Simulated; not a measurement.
# H_i (6-fold void) in AlH3 (Fd-3m), charge +1, part 2 of 2

Wanted: the geometry of H_i (6-fold void) at charge +1 in AlH3 (Fd-3m), and the states that it brings. We take a cell of 64 host atoms with 1 H put in.

Plane-wave PAW DFT, PBEsol; relaxation and single points of a defect supercell at fixed charge in a uniform background.

So far: Starting point; Relaxing the atoms, PBEsol.

### Step 3. Single point

Level of this step: plane-wave PAW DFT, PBEsol; single point of a charged defect supercell on the structure relaxed with PBEsol.

Defect states can disperse in a cell of this size, so the energy is taken again at a 2×2×2 shifted mesh, on the relaxed structure. This run also reports how far each state near the gap is spread, and the spin density at the nuclei.

The sampling is now a 2×2×2 shifted mesh.

qp1_M2.point/input.yaml

```yaml
crystal:
  checkpoint: "../qp1_M2.relax.run"
  host: checkpoint
total_charge: 1
basis:
  ecutwfc: 420
  xc_grid: 2
hamiltonian:
  xc: pbesol
kpoints:
  mp_grid: { grid: [2, 2, 2], shift: [0.5, 0.5, 0.5] }
magnetization:
  spin_polarized: true
  initial_magnetization: 2
  spin_locking: { lock_magnetization: hard }
scf:
  occupations: { method: fermi_dirac, width: 0.01 }
  max_iter: 60
output:
  forces: true
  eigenvalues: true
  charged_corrections:
    epsilon: 3.61
    static_epsilon: 7.73
    defect_position: [0.93009, 0.93009, 0.93009]
  eigenstates: { localisation: true }
  populations: true
  efg: {}
  band_densities: [{ bands: [v1, v1] }, { bands: [c1, c1] }]
  write_density: true
  write_potential: true
  volumetric_format: npy
checkpoint:
  read: "../qp1_M2.relax.run"
  write: "../qp1_M2.point.run"
  compress: false
  write_wavefunctions: false
  write_every: 100000
```

Started as:

```sh
> dft run input.yaml --threads 4 --pin off --max-ram 7536MiB --backend cpu --events-out ev --progress --plain --runs-dir out
```

Numbers of over 12 decimals in the logs are rounded to 6 here.

The log of the run:

```text
[...]
crystal.checkpoint: the structure is that of <dir>, a `relax` run, at its step 9: its result, under pbesol at a charge of 1 e; 65 atoms read, 0 with a starting moment; crystal.structure_sha256 for this input is
[...]
Crystal: 65 atoms, lattice volume = 734.122 Å³
Basis set: ecut = 420 eV, 14363 PW (Γ), exchange–correlation on 128×128×128 points (8 copies of the dense FFT grid, shifted against one another)
Bands: 114, of which v1, the nominal top of the filled ones, is band 48 counted from 1 (47 counted from 0)
Symmetry: 1 space group operations
[...]
k-points: 4 of 8 (time reversal used)
[...]
Stability of the state it starts from, as read at its close in the collinear treatment: not read negative (Ritz values of 1 − χ₀K, real part plus size of imaginary part, from 0.91 to 1.0, by its mixing steps under no symmetry); [...]
Starting moments: Σ|m| = 2 μB on 65 of 65 sites; this step starts from the density that it was given
[...]
iter 1 solved again at ethr=8.22e-6 eV; its pass at ethr=3.10e-3 eV (dr2=7.89e-3 eV) is discarded
[...]
SCF iter   7: F=-9156.198767 eV  HF=-9156.198767 eV  |F-HF|=7.49e-9  |Δ(HF+E_count)|=  3.27e-10  Δρ=8.02e-7 (↑3.25e-7 ↓8.02e-7)  dr2=1.10e-8  dr2_m=7.46e-10  M=2.000 μB ∫|m|=2.018 μB  ethr=1.04e-10  ⟨swp⟩=5.8  Hψ=3556  notcnv=0
SCF 1 converged in 7 iterations: F = -9156.198767 eV  dr2 = 1.10e-8
[...]
WARN: The input density's exchange-correlation potential varies sharply where the density is thin. Do not read a vacuum level from v_tot or v_xc, or from such a field of the output density. [...]
SCF converged after 7 iterations
[...]
Magnetization: 2.0000 μB (49.0000 up, 47.0000 down)
Absolute magnetization: 2.0182 μB (∫|ρ↑−ρ↓|, with the PAW one-centre terms)
[...]
Per-site moments (μB) at R_I (Å): [(0.000938057, 0.709689), (0.000934379, 0.709582), (0.000807641, 0.709673), [... 62 left out ...]
Free energy (F): -9156.198767 eV
[...]
Internal energy: -9156.190211 eV  (E = F + TS)
E sigma→0 (E₀):  -9156.194489 eV
Entropy (-TS):   -0.008556 eV (-0.132 meV/atom)
Fermi energy:    -0.598257 (↑ 1.289016, ↓ -0.598437) eV
[...]
--- Forces (eV/Å), atoms counted from 1 ---
  atom   1  Al     0.00013502    -0.00955196     0.00916367
  atom   2  Al     0.00091060    -0.00699659     0.00828639
  [... 1 atom left out ...]
  atom   4  Al    -0.00055488    -0.00814090     0.00695890
  [... 3 atoms left out ...]
  atom   8  Al     0.00649966    -0.00012630    -0.00784217
  [... 3 atoms left out ...]
  atom  12  Al    -0.00807035     0.00676441    -0.00046362
  [... 8 atoms left out ...]
  atom  21  H      0.01565429     0.05196962    -0.01189742
  [... 8 atoms left out ...]
  atom  30  H      0.05221359    -0.01135756     0.01544560
  [... 8 atoms left out ...]
  atom  39  H     -0.01128024     0.01486574     0.05167196
  [... 4 atoms left out ...]
  atom  44  H     -0.01066915     0.00737530     0.00653133
  [... 7 atoms left out ...]
  atom  52  H      0.00745467     0.00663439    -0.01117761
  [... 7 atoms left out ...]
  atom  60  H      0.00676120    -0.01070181     0.00760001
  [... 4 atoms left out ...]
  atom  65  H      0.00474331     0.00478110     0.00491504
  max |Σ_I F_I| component: 8.95e-6 eV/Å
--- PAW observables at the nuclei: V_zz in 10²¹ V/m², potentials from the cell's mean, atoms counted from 1 ---
  [... 6 lines on atoms farther from the defect left out ...]
  atom   4  Al V_zz =    +0.229304   η = 0.0448   by run symmetry: allowed
            electrostatic potential = -1221.389988 V   contact ρ = 10040.015290 e/Å³   contact ρ_s (e/Å³): all electrons +0.023928, valence +0.025029
  [... 6 lines on atoms farther from the defect left out ...]
  atom   8  Al V_zz =    +0.229421   η = 0.0522   by run symmetry: allowed
[...]
atom  12  Al V_zz =    +0.229554   η = 0.0491   by run symmetry: allowed
[...]
atom  21  H  V_zz =    +1.192874   η = 0.1986   by run symmetry: allowed
[...]
atom  30  H  V_zz =    +1.193291   η = 0.1985   by run symmetry: allowed
[...]
atom  39  H  V_zz =    +1.193387   η = 0.1985   by run symmetry: allowed
[...]
atom  44  H  V_zz =    +1.200377   η = 0.2140   by run symmetry: allowed
[...]
atom  52  H  V_zz =    +1.200526   η = 0.2140   by run symmetry: allowed
[...]
atom  60  H  V_zz =    +1.200558   η = 0.2139   by run symmetry: allowed
[...]
atom  65  H  V_zz =    +0.015930   η = 0.0014   by run symmetry: allowed
[...]
--- Charged-cell corrections in eV (Makov–Payne, q = +1.000 e, ε = 3.610 of the electrons, 7.730 with the ions) ---
[...]
E_corr1          = +0.627283  (monopole, q²α_M/2εL)
  F Makov-Payne    = n/a  (the rows are of the electrons' constant alone; dft place-levels tells what screens the charge)
[...]
--- Band table (eV; the first three rows and the last of 8) ---
[...]
[... further k-points left out ...]
--- Löwdin populations: 65 sites ---
  site symbol       q [e]    m [muB]
     0     Al      2.3022    -0.0004
     1     Al      2.3023    -0.0004
  [... 1 atom left out ...]
     3     Al      2.3119     0.0000
  [... 3 atoms left out ...]
     7     Al      2.3119     0.0000
  [... 3 atoms left out ...]
    11     Al      2.3119     0.0001
  [... 8 atoms left out ...]
    20      H      1.1843     0.0221
  [... 8 atoms left out ...]
    29      H      1.1843     0.0221
  [... 8 atoms left out ...]
    38      H      1.1843     0.0221
  [... 4 atoms left out ...]
    43      H      1.1832     0.0219
  [... 7 atoms left out ...]
    51      H      1.1832     0.0219
  [... 7 atoms left out ...]
    59      H      1.1832     0.0219
  [... 4 atoms left out ...]
    64      H      0.9674     0.9371
  spilling = 0.013693 (of n_electrons = 96.000000)
--- Band densities, each state counted as filled ---
  window                                       electrons  max residual (eV)  cut levels
  bands: [v1, v1]                    1.000000 + 1.000000             9.1e-8           0
  bands: [c1, c1]                    1.000000 + 1.000000             6.8e-5           0
```

Elapsed: 49 s, on 4 threads of Arm Neoverse V1, shared host; peak memory 2.1 GiB.

Reading the cycles: dr2 is the Hartree energy of the density residual (eV), the measure of convergence; HF is the Harris–Foulkes estimate of the energy, which meets the free energy F at convergence.

Under PBEsol at a 2×2×2 shifted mesh the largest force component on this structure is 0.05 eV/Å.

From eigenstates.tsv, first k-point; energies on the run's zero. The participation number counts the atoms that a state is spread over, of 65; bands count from 0.

| spin | band | energy (eV) | occupation | participation | largest share on | share |
| --- | --- | --- | --- | --- | --- | --- |
| down | 41 | -1.617 | 1.00 | 35.2 | H56 | 0.06 |
| down | 42 | -1.611 | 1.00 | 31.0 | H38 | 0.05 |
| down | 43 | -1.078 | 1.00 | 39.7 | H45 | 0.05 |
| down | 44 | -1.062 | 1.00 | 34.2 | H29 | 0.05 |
| down | 45 | -1.062 | 1.00 | 35.5 | H31 | 0.05 |
| down | 46 | -0.634 | 0.97 | 55.8 | H47 | 0.02 |
| down | 47 | -0.560 | 0.02 | 55.7 | H46 | 0.02 |
| down | 48 | 2.546 | 0.00 | 3.8 | H65 | 0.50 |
| down | 49 | 3.264 | 0.00 | 56.4 | Al14 | 0.03 |
| down | 50 | 3.265 | 0.00 | 56.5 | Al13 | 0.03 |
| down | 51 | 3.416 | 0.00 | 44.1 | H65 | 0.06 |
| up | 43 | -1.480 | 1.00 | 7.6 | H65 | 0.35 |
| up | 44 | -1.135 | 1.00 | 39.0 | H40 | 0.06 |
| up | 45 | -1.135 | 1.00 | 39.1 | H56 | 0.05 |
| up | 46 | -0.925 | 1.00 | 12.1 | H65 | 0.25 |
| up | 47 | -0.713 | 1.00 | 55.8 | H47 | 0.02 |
| up | 48 | -0.642 | 1.00 | 55.7 | H46 | 0.02 |
| up | 49 | 3.236 | 0.00 | 56.4 | Al14 | 0.03 |
| up | 50 | 3.236 | 0.00 | 56.4 | Al15 | 0.03 |
| up | 51 | 3.289 | 0.00 | 45.1 | Al16 | 0.07 |
| up | 52 | 3.572 | 0.00 | 51.5 | Al8 | 0.04 |
| up | 53 | 3.573 | 0.00 | 51.1 | Al4 | 0.04 |

Löwdin populations of the atoms near the centre, and their excess over far atoms of the same element, which can also hold differences between inequivalent host sites (the log counts sites from 0):

| atom | distance from the centre (Å) | electrons | excess |
| --- | --- | --- | --- |
| H65 | 0.41 | 0.967 | -0.218 |
| H21 | 2.27 | 1.184 | -0.001 |
| H39 | 2.29 | 1.184 | -0.001 |
| H30 | 2.29 | 1.184 | -0.001 |
| H52 | 2.30 | 1.183 | -0.002 |
| H60 | 2.30 | 1.183 | -0.002 |
| H44 | 2.31 | 1.183 | -0.002 |
| Al12 | 2.83 | 2.312 | 0.011 |

The largest moments in the atoms' spheres: H65 0.72, H21 0.02, H30 0.02, H39 0.02, H33 0.02, H25 0.02 μB.

Isotropic hyperfine couplings from the contact spin densities (Fermi contact term with core polarisation, no dipolar part), the largest:

| atom | isotope | distance from the centre (Å) | contact spin density (e/Å³) | A (MHz) |
| --- | --- | --- | --- | --- |
| H65 | 1H | 0.41 | 2.03 | 672.8 |
| H21 | 1H | 2.27 | 0.0739 | 24.5 |
| H30 | 1H | 2.29 | 0.0739 | 24.5 |
| H39 | 1H | 2.29 | 0.0739 | 24.5 |
| H33 | 1H | 3.47 | 0.0647 | 21.4 |
| H25 | 1H | 3.47 | 0.0647 | 21.4 |
| H17 | 1H | 3.48 | 0.0647 | 21.4 |
| H52 | 1H | 2.30 | 0.0635 | 21.0 |
| H60 | 1H | 2.30 | 0.0635 | 21.0 |
| H44 | 1H | 2.31 | 0.0634 | 21.0 |

Spin density in the ac plane at fractional y = 0.930, through the centre, with atoms of H within 0.45 Å of it.

Ten even steps from '_' (0.00 e/Å³) to '@' (0.66 e/Å³), each cell a mean:
```
--..________________________________________::##@@
--..________________________________________::++##
..__________________________________________..::::
__________________________________________________
__________________________________________________
__________________________________________________
__________________________________________________
__________________________________________________
__________________________________________________
__________________________________________________
__________________________________________________
__________________________________________________
__________________________________________________
__________________________________________________
__________________________________________________
__________________________________________________
__________________________________________________
__________________________________________________
__________________________________________________
__________________________________________________
__________________________________________________
__________________________________________________
________________________________________________..
::__________________________________________..----
```
Columns run along a (9.0 Å), rows up along c (9.0 Å). Atoms in or near the plane, at fractional coordinates: H at (0.25, 0.25), H at (0.75, 0.75), H at (0.96, 0.96).

Electrostatic potential energy in the ac plane at fractional y = 0.930, through the centre, with atoms of H within 0.45 Å of it. With pseudopotentials it is smooth inside the atoms' cores, unlike the true potential.

Ten even steps from '_' (-17 eV) to '@' (6 eV), each cell a mean:
```
**@@@@@@@@@@@@%%%%%%%%%%%%##++====++##@@@@@@##..__
##@@@@@@@@@@@@@@@@@@@@%%%%++..____::**%%@@@@%%==::
@@@@@@@@@@@@@@@@@@@@@@%%##==________++%%@@@@@@%%%%
@@@@@@@@@@@@@@@@@@@@@@%%##==______..++%%@@@@@@@@@@
@@@@@@@@@@@@@@@@@@@@@@%%##**==::::====++%%@@@@@@@@
@@@@@@@@@@@@@@@@@@@@@@@@%%%%##******____**####%%%%
##%%@@@@@@@@@@@@@@@@@@@@@@@@%%%%%%##::::++====++##
##%%@@@@@@@@@@@@@@@@@@@@@@@@@@@@@@@@##**::____..++
##%%@@@@@@@@@@@@@@@@@@@@@@@@@@@@@@@@%%++..______==
##%%@@@@@@@@@@@@@@@@@@@@@@@@@@@@@@@@%%**..______==
%%%%%%%%%%@@@@@@@@@@@@@@@@@@@@@@@@@@%%##==::::--**
%%%%%%####%%%%@@@@@@@@@@@@@@@@@@@@@@@@%%##****##%%
%%**====++**%%@@@@@@@@@@@@@@@@@@@@@@@@%%%%%%%%%%%%
##--____..==##@@@@@@@@@@@@@@@@@@@@@@@@@@@@@@@@@@%%
**..______--##%%@@@@@@@@@@@@@@@@@@@@@@@@@@@@@@@@%%
**::______--##%%@@@@@@@@@@@@@@@@@@@@@@@@@@@@@@@@%%
##++::..--====##%%@@@@@@@@@@@@@@@@@@@@@@@@@@@@@@%%
%%##******--__--####%%%%%%@@@@@@@@@@@@@@@@@@@@@@%%
@@@@%%%%%%++..==++====**##%%@@@@@@@@@@@@@@@@@@@@@@
@@@@@@@@@@%%##==..____--**%%@@@@@@@@@@@@@@@@@@@@@@
@@@@@@@@@@%%##--______..**%%@@@@@@@@@@@@@@@@@@@@@@
@@@@@@@@@@@@##--______::**%%@@@@@@@@@@@@@@@@@@@@@@
@@@@@@@@@@@@%%**--..::++##%%%%%%%%%%@@@@@@@@@@@@@@
%%@@@@@@@@@@%%##******##%%%%%%######%%@@@@@@%%##**
```
Columns run along a (9.0 Å; values clipped at the 3rd and 97th percentile), rows up along c (9.0 Å). Atoms in or near the plane, at fractional coordinates: H at (0.25, 0.25), H at (0.75, 0.75), H at (0.96, 0.96).

Valence density in the ac plane at fractional y = 0.930, through the centre, with atoms of H within 0.45 Å of it. It is the smooth field of the valence electrons, not physical close to the nuclei.

Ten steps, logarithmic in the rise over the least value, from '0' (0.0 e/Å³) to '9' (1.3 e/Å³), each cell a mean:
```
6421135665444556676433588
6321123444445555665433577
4210112333445654455433455
3211112223456765566543333
3221122222457765678864333
5432222222345655679975455
6542222211234444578976566
7643222111112222356765567
6543222100000011235554466
5443433100000000124565555
4445554210000000124676655
4456665310000000124677655
5556775320000000124566544
5555665320000000013444444
6654555321000000012233345
7655566532111100012222356
7665678753333321122222356
6555689865455432222222245
4444689865567643222221123
2223467765677653222211112
1111345554566643322110011
1111235655555543443211112
3211235676555444555322334
5311235776555455666433466
```
Columns run along a (9.0 Å), rows up along c (9.0 Å). Atoms in or near the plane, at fractional coordinates: H at (0.25, 0.25), H at (0.75, 0.75), H at (0.96, 0.96).

From the caveats of place-levels on the PBEsol run of this state at a 2×2×2 shifted mesh, each cut to its opening words:

- charge +1 (2 μB): it parts from the run at its places by a charge that spreads by about 4.4 Å along one vector (1.6 Å or more is wide), by its potential at epsilon 3.61, taken [...]
- charge +1 (2 μB): its alignment with the host at atomic sites is doubtful: the cell is too small to show whether the defect's potential has decayed: take a larger one
- charge +1 (2 μB): its sublattices stand up to 0.0361 Å off the host's, which by the two runs' forces adds about +0.01 eV to its energy against the host's, and moves the band [...]

### Step 4. Results

```
charge                                                                 : +1
total moment                                                           : 2.00 μB, locked in the input
energy over the lowest state of this charge, uncorrected               : 3.35 eV
energy gained in the first finished relaxation of this state as set up : 0.62 eV, from the start as set up
largest displacement from the places given at the start                : 0.40 Å
neighbours of H65                                                      : H 2.40, H 2.40, H 2.40, H 2.63, H 2.63, H 2.63 Å
states at the filling edge                                             : filled in part
largest moment in an atom's sphere                                     : 0.72 μB on H65
```

What this shows: At charge +1 the cell relaxes by 0.62 eV from its start (a figure that depends in part on that start) in its first finished relaxation; after the last one (PBEsol) atoms stand up to 0.40 Å from the places given at the start. place-levels (PBEsol) holds charge +1 at 0 μB (lowest) and 2 μB (3.33 eV over the lowest), and puts (+1/0) at 2.75 eV (no change of the lowest state) above the valence top, with a gap of 2.94 eV. Another run of this charge, with another spin or start, lies 3.35 eV lower under PBEsol at a 2×2×2 shifted mesh, so this is not the ground state. The energy fell by 0.620 eV from the randomly displaced start; against the sites as typed, H65 ends farthest off, by 0.40 Å, once the mean shift is taken out. Under PBEsol at a 2×2×2 shifted mesh, some levels at the filling edge are filled in part, under a smearing of 0.01 eV. Limits: PBEsol makes the gap too small and tends to spread out bound carriers.

[Logs are printed without paths, hosts, clocks, repeated set-up lines and the standing remarks that a program may print on its own settings, such as how far it seeks lower states.]

[Hosts, paths, dates, database ids (printed as entryN), source tags and the programs' standing remarks are cut or masked in the printed files.]

[A defect's name tells the site on which it was built; relaxed atoms can leave that site.]

[For some hosts the program warned that the k-mesh of the response run may be too coarse for force constants and the static dielectric constant; such warnings are not shown here.]
